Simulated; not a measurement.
# G0W0 on several functionals: SnS2 (P6_3mc)

How much of the starting functional survives in the G0W0 gap of SnS2 (P6_3mc)?

Main program and level: unnamed code; G0W0 on several functionals, plane waves, PAW.

### 1. The structure

Symmetry: P6_3mc, No. 186, hexagonal system. Conventional cell: a = 3.676 Å, b = 3.676 Å, c = 12.339 Å, α = 90.00°, β = 90.00°, γ = 120.00°. Nearest to Sn lie 6 S at 2.58 Å. Nearest to S lie 3 Sn at 2.58 Å. S has 3 Sn at 2.58 Å nearest. Farther neighbours and most contacts between anions are not listed.

The cell and positions are those that the Materials Project relaxed with its own functionals (PBE, PBE+U or r2SCAN), kept fixed. This is not the form that SnS2 usually takes at ambient conditions.

### 2. G0W0 on LDA

G0W0 replaces the xc potential by the self-energy, built once from these orbitals. Only a window of levels is corrected, while the sums run over the empty bands that the input names. This step takes PAW set soft_1 files.

This step: G0W0 on LDA, plane waves, PAW; PAW set soft_1.

Contents of input.yaml:

```yaml
crystal:
  lattice:
    - [3.6758468805, 0.0, 0.0]
    - [-1.8379234402, 3.1833767789, 0.0]
    - [0.0, 0.0, 12.33894862]
  atoms:
    - { symbol: Sn, position: [0.33333333, 0.66666667, 0.62501007] }
    - { symbol: Sn, position: [0.66666667, 0.33333333, 0.12501007] }
    - { symbol: S, position: [0.66666667, 0.33333333, 0.74340412] }
    - { symbol: S, position: [0.33333333, 0.66666667, 0.24340412] }
    - { symbol: S, position: [0.0, 0.0, 0.00658781] }
    - { symbol: S, position: [0.0, 0.0, 0.50658781] }
kpoints:
  mp_grid: { grid: [6, 6, 2] }
hamiltonian:
  xc: lda
  pseudopotentials: { kind: paw, paw: { folder: soft_1 }, xc_functional: pbe }
scf:
  occupations: { method: fixed }
gw:
  n_empty_bands: 497
  ecut_chi: 132
  qp_bands: [v2, c2]
  qp_kpoints: band_edges
  screening: { model: contour_deformation }
```

On the command line:

```sh
$ dft run input.yaml --threads 4 --pin off --max-ram 138240MiB --backend cuda --events-out ev --progress --plain --runs-dir out --devices 1 --max-vram 26GiB
```

Numbers of over 12 decimals in the logs are rounded to 6 here.

Output:

```text
GPUs: using 1 of 1 available (devices: 1).
Engine: dft, x86_64-unknown-linux-gnu
Pseudopotentials: kind: paw
Pseudopotential: Sn, paw, valence charge 14, recommended cutoff 420 eV (normal), soft_1/Sn.paw
Pseudopotential: S, paw, valence charge 6, recommended cutoff 420 eV (normal), soft_1/S.paw
Functional definition: SPW92
  exchange = slater_x
  correlation = pw_c
device memory: the entry about to start is reckoned to put 1.2 GiB on a device that reports 51.3 GiB free (of which the cap on the GPU budget leaves the run 26.0 GiB)
GPU FFT provider: cuFFT
GPU libraries: cuBLAS 13.8.2, cuFFT 12.4.0, cuSOLVER 12.3.4
Crystal: 6 atoms, lattice volume = 144.386 Å³
Basis set: ecut = 420 eV, 2837 PW (Γ)
Bands: 32, of which v1, the nominal top of the filled ones, is band 26 counted from 1 (25 counted from 0)
Symmetry: 12 space group operations
Space group: P63mc (ITA 186), of the structure as read, at distance tolerance 5.2e-5 Å
k-points: 14 of 72
Non-local potential: Sn, projectors of the file, l = 0: 2, l = 1: 2, l = 2: 2, l = 3: 1
Non-local potential: S, projectors of the file, l = 0: 2, l = 1: 2, l = 2: 1
PAW form: soft (Blöchl's): semilocal exchange-correlation on the pseudo side does not see the compensation charge
PAW frozen core: Sn, regenerated for the run's functional, and the local potential with it (the file was generated under x = pbe(κ = 0.804, μ = 0.219515), c = pbe(β = 0.066725))
PAW frozen core: S, regenerated for the run's functional, and the local potential with it (the file was generated under x = pbe(κ = 0.804, μ = 0.219515), c = pbe(β = 0.066725))
PAW one-centre angular grid: Sn, 590 points (default); XC on 64 Gauss nodes
PAW one-centre angular grid: S, 110 points (default); XC on 64 Gauss nodes
Initial density: superposition of atomic densities (chi_scale 0.1, normalization cell, long waves kept (reshape's long-wave potential 0.10 eV rms))
Initial wavefunctions: pseudopotential atomic-orbital guess
GPU buffer pool allocated for 56250 grid points (all kernels)
GPU transforms: local potential and band sums: pruned to the plane-wave sphere, on 25×25×90
Functional: x = slater, c = lda
SCF iter   1: F=—  HF=-15240.136771 eV  |F-HF|=—  |Δ(HF+E_count)|=         —  Δρ=2.89e-2  dr2=1.66e0  ethr=3.10e-3  ⟨swp⟩=4.9  Hψ=1873  notcnv=0  defer=56
preconditioner: auto → Resta (q_TF=auto, 2.301 Å⁻¹)  ε∞=3.1  [insulator: Δε(μ)=1.400 eV  Ē_g=15.520 eV  n_scr=38 (ndim 8)  ℏωp=22.3 eV  f_vac=0.025  ε∞_Penn≈3.1]
SCF iter   2: F=—  HF=-15239.693899 eV  |F-HF|=—  |Δ(HF+E_count)|=   4.43e-1  Δρ=1.45e-2  dr2=3.19e-1  ethr=3.10e-3  ⟨swp⟩=2.2  Hψ=623  notcnv=0  defer=56
SCF iter   3: F=—  HF=-15239.623108 eV  |F-HF|=—  |Δ(HF+E_count)|=   7.08e-2  Δρ=3.04e-3  dr2=1.18e-2  ethr=6.14e-4  ⟨swp⟩=2.6  Hψ=633  notcnv=0  defer=56
SCF iter   4: F=—  HF=-15239.622470 eV  |F-HF|=—  |Δ(HF+E_count)|=   6.37e-4  Δρ=9.94e-4  dr2=2.51e-3  ethr=2.28e-5  ⟨swp⟩=3.9  Hψ=1032  notcnv=0  defer=56
SCF iter   5: F=—  HF=-15239.621512 eV  |F-HF|=—  |Δ(HF+E_count)|=   9.59e-4  Δρ=3.05e-4  dr2=2.95e-4  ethr=4.82e-6  ⟨swp⟩=2.1  Hψ=793  notcnv=0  defer=56
SCF iter   6: F=—  HF=-15239.621507 eV  |F-HF|=—  |Δ(HF+E_count)|=   4.55e-6  Δρ=2.04e-4  dr2=1.45e-4  ethr=5.68e-7  ⟨swp⟩=2.7  Hψ=747  notcnv=0  defer=56
SCF iter   7: F=—  HF=-15239.621473 eV  |F-HF|=—  |Δ(HF+E_count)|=   3.40e-5  Δρ=9.73e-5  dr2=2.90e-5  ethr=2.78e-7  ⟨swp⟩=2.0  Hψ=504  notcnv=0  defer=45
SCF iter   8: F=—  HF=-15239.621466 eV  |F-HF|=—  |Δ(HF+E_count)|=   7.28e-6  Δρ=1.74e-5  dr2=1.02e-6  ethr=5.57e-8  ⟨swp⟩=2.2  Hψ=616  notcnv=0  defer=36
SCF iter   9: F=-15239.621466 eV  HF=-15239.621466 eV  |F-HF|=3.34e-8  |Δ(HF+E_count)|=   1.59e-7  Δρ=3.93e-6  dr2=4.69e-8  ethr=1.92e-10  ⟨swp⟩=11.2  Hψ=2191  notcnv=0
SCF 1 converged in 9 iterations: F = -15239.621466 eV  dr2 = 4.69e-8
  greatest PAW one-centre occupation: 0.994 electrons in one spin orbital (limit 2), on the Sn atom at site 0 (counted from 0), in its partial waves of l = 2
device memory: the entry about to start is reckoned to put 1.3 GiB (of the 1.4 GiB reckoned in all, the device holds 0.1 GiB already) on a device that reports 49.7 GiB free (of which the cap on the GPU budget leaves the run 25.9 GiB)
NSCF: frozen V_eff on 14 k-points, pencils in batches of 32, up to order 128
the band table was solved once the SCF had ended and its energy, with any forces and stress, was formed, with the checks that follow a solve (1939 applications of the Hamiltonian). They found nothing against the state; the energy, forces and stress were not computed again (output.eigenvalues in the input reference)
device memory: the entry about to start is reckoned to put 9.4 GiB on a device that reports 47.9 GiB free (of which the cap on the GPU budget leaves the run 26.0 GiB)
NSCF: frozen V_eff on 14 k-points
G₀W₀ screening: q 1/14
[... further progress lines ...]
SCF converged after 9 iterations
Free energy (F): -15239.621466 eV
Harris-Foulkes:  -15239.621466 eV  (|F-HF|=3.34e-8)
Internal energy: -15239.621466 eV  (E = F + TS)
E sigma→0 (E₀):  -15239.621466 eV
Fermi energy:    5.398143 eV
--- Per-component energies (eV) ---
  E_band       = -286.924917
  E_kinetic    = 760.997042
  E_local      = -3855.933270  (includes V_loc(G=0)·N_el)
  E_nonlocal   = 442.165475
  E_hartree    = 1777.591185
  E_xc         = -600.141735
  E_vxc        = -491.024591  (∫ρ·V_xc dr)
  E_paw        = -10762.750026  (= ΣΔE_a)
  E_vpaw       = -698.311759  (= ΣTr[D̂ρ^β])
  E_aug_tail   = 0.000556  (compensation charges beyond the density's cutoff)
  E_ewald      = -3003.013266
  E_core_change = 1.462573  (= ΣΔE_core)
  E_smearing   = -0.000000  (= −TS)
  E_closure    = -0.000000  (closes the sum)
  Σ components = -15239.621466   (vs F -15239.621466, Δ=0.00e0)
--- Band table (eV; the first three rows and the last of 14) ---
  k-point 0: bands = [... 22 lower, 5.1897, 5.2648, 5.2648, 5.3483, 7.1626, 8.1824, 8.9065, 8.9878, ... 2 higher]
  k-point 1: bands = [... 22 lower, 5.2300, 5.2300, 5.2300, 5.2300, 7.7707, 7.7707, 8.9464, 8.9464, ... 2 higher]
  k-point 2: bands = [... 22 lower, 4.3551, 5.2677, 5.3497, 5.3927, 8.1044, 8.2239, 9.7028, 10.0124, ... 2 higher]
  k-point 13: bands = [... 22 lower, 4.7233, 4.7233, 4.7249, 4.7249, 7.9310, 7.9310, 11.4106, 11.4106, ... 2 higher]
--- G₀W₀: contour deformation, 7 samples at zero and on the imaginary axis and 1 off it, 72 q-points, 497 empty bands' worth ---
  eigenvalues of the whole cell's RPA ε∞ on this k-mesh (on a slab, of 1 + 4πα/V) = 5.0823, 8.5891, 8.5891; static W/v taken at q = 0 is 0.130023
  bands read: the sum over 523 bands ends inside a degenerate multiplet in 9 slots, whose members it reads at an even weight; the widest, k=1: bands 523 to 526 (counted from 1) at 1/4 each
  gw.qp_kpoints: band_edges: 13 of 14 stored k-points solved, in 1 pass; an edge of the gap read off the rows below is read off those points alone
    valence top: of the k-points left out ik 13 came nearest to being solved in a further pass, in band 26 (counted from 1, as in the quasiparticle table): it holds the edge there only if its correction is more favourable than any solved in that band by at least 0.660 eV; those differ by 0.100 eV
    conduction bottom: of the k-points left out ik 13 came nearest to being solved in a further pass, in band 28 (counted from 1, as in the quasiparticle table): it holds the edge there only if its correction is more favourable than any solved in that band by at least 1.300 eV; those differ by 0.078 eV
    ik  band        ε_KS         Σx   Σc(E_QP)       V_xc       Z   E_QP_lin       E_QP  E_QP is
     0    25      5.2648   -18.2745     1.7298   -16.1260  0.7309     4.8423     4.8462  root
     0    26      5.3483   -18.2726     2.1293   -15.6237  0.7281     4.8228     4.8289  root
     0    27      7.1626   -11.5570    -3.4855   -15.5629  0.7783     7.6859     7.6830  root
     0    28      8.1824   -12.1808    -3.8182   -16.5601  0.7613     8.7499     8.7435  root
     1    25      5.2300   -18.2511     1.7477   -16.0839  0.7303     4.8065     4.8105  root
     1    26      5.2300   -18.2511     1.7477   -16.0839  0.7303     4.8065     4.8105  root
     1    27      7.7707   -12.1779    -3.5600   -16.2544  0.7674     8.2911     8.2872  root
     1    28      7.7707   -12.1779    -3.5600   -16.2544  0.7674     8.2911     8.2872  root
     2    25      5.3497   -18.2640     2.1138   -15.6337  0.7280     4.8272     4.8333  root
     2    26      5.3927   -18.2525     1.7183   -16.1063  0.7325     4.9613     4.9650  root
     2    27      8.1044   -11.9396    -3.7809   -16.2718  0.7546     8.6616     8.6557  root
     2    28      8.2239   -11.7501    -3.8630   -16.1721  0.7530     8.7897     8.7829  root
     3    25      5.3320   -18.1955     1.7477   -16.0180  0.7315     4.8983     4.9022  root
     3    26      5.3320   -18.1955     1.7477   -16.0180  0.7315     4.8983     4.9022  root
     3    27      8.1775   -11.8521    -3.8243   -16.2315  0.7534     8.7390     8.7326  root
     3    28      8.1775   -11.8521    -3.8243   -16.2315  0.7534     8.7390     8.7326  root
     4    25      5.2281   -18.1560     2.1204   -15.5200  0.7266     4.7061     4.7126  root
     4    26      5.2777   -18.2234     1.7889   -15.9918  0.7306     4.8309     4.8351  root
     4    27      7.1590   -10.6602    -3.5424   -14.7191  0.7669     7.6791     7.6755  root
     4    28      7.4311   -10.6788    -3.6823   -14.8873  0.7642     7.9618     7.9573  root
     5    25      5.1860   -18.1260     1.8303   -15.8504  0.7291     4.7361     4.7407  root
     5    26      5.1860   -18.1260     1.8303   -15.8504  0.7291     4.7361     4.7407  root
     5    27      7.3149   -10.7594    -3.6103   -14.8904  0.7647     7.8397     7.8356  root
     5    28      7.3149   -10.7594    -3.6103   -14.8904  0.7647     7.8397     7.8356  root
[...]
11    25      5.0894   -17.9793     2.0860   -15.3937  0.7250     4.5834     4.5898  root
    11    26      5.0894   -17.9793     2.0860   -15.3937  0.7250     4.5834     4.5898  root
    11    27      7.7112   -11.3641    -3.6807   -15.5748  0.7542     8.2461     8.2412  root
    11    28      7.7112   -11.3641    -3.6807   -15.5748  0.7542     8.2461     8.2412  root
    12    25      4.6840   -17.5584     2.2237   -14.8396  0.7170     4.1804     4.1890  root
    12    26      5.0821   -18.1017     2.0867   -15.5176  0.7243     4.5784     4.5848  root
    12    27      8.0030   -11.3323    -3.8466   -15.7305  0.7482     8.5610     8.5545  root
    12    28      8.0030   -11.3323    -3.8466   -15.7305  0.7482     8.5610     8.5545  root
```

Elapsed: 30 s, on 1 × NVIDIA H100 80GB HBM3 (shared by 3 runs) with 4 threads of AMD EPYC 7R13 (Zen 3), shared host; peak memory 2 GiB.

Reading the cycles: dr2 is the Hartree energy of the density residual (eV), the measure of convergence; HF is the Harris–Foulkes estimate of the energy, which meets the free energy F at convergence.

Numbers from this step:

```
bands summed                                 : 523
RPA ε∞ on this mesh (eigenvalues)            : 5.082, 8.589, 8.589
plane waves in the screening matrix          : 497
q-points in the mesh                         : 72
G0W0 gap on the mesh                         : 2.150 eV
k of the valence top                         : 0, 0.1667, 0
k of the conduction bottom                   : 0, -0.5, 0
starting gap on the mesh                     : 1.229 eV
Z at the valence top                         : 0.7325
Z at the conduction bottom                   : 0.7707
least direct G0W0 gap on the computed points : 2.373 eV
```

The gap on the mesh goes from 1.23 eV to 2.15 eV, a correction of +0.92 eV. Between the two edge states, bare exchange in place of the xc potential would open the gap by 6.00 eV, and correlation takes back 5.09 eV.

[end of part 1 of 2]

[Paths, hosts, dates, memory and timing lines, banners, echoed tables and standing remarks are left out of the program output.]

[Logs are printed without paths, hosts, clocks, repeated set-up lines and the standing remarks that a program may print on its own settings, such as how far it seeks lower states.]

[Runs of the session that timed out or met a known fault of the program may be left out.]

[Cells called generated may have been cut or substituted from an entry of the Crystallography Open Database or the Materials Project.]

[Hosts, paths, dates, database ids (printed as entryN), source tags and the programs' standing remarks are cut or masked in the printed files.]
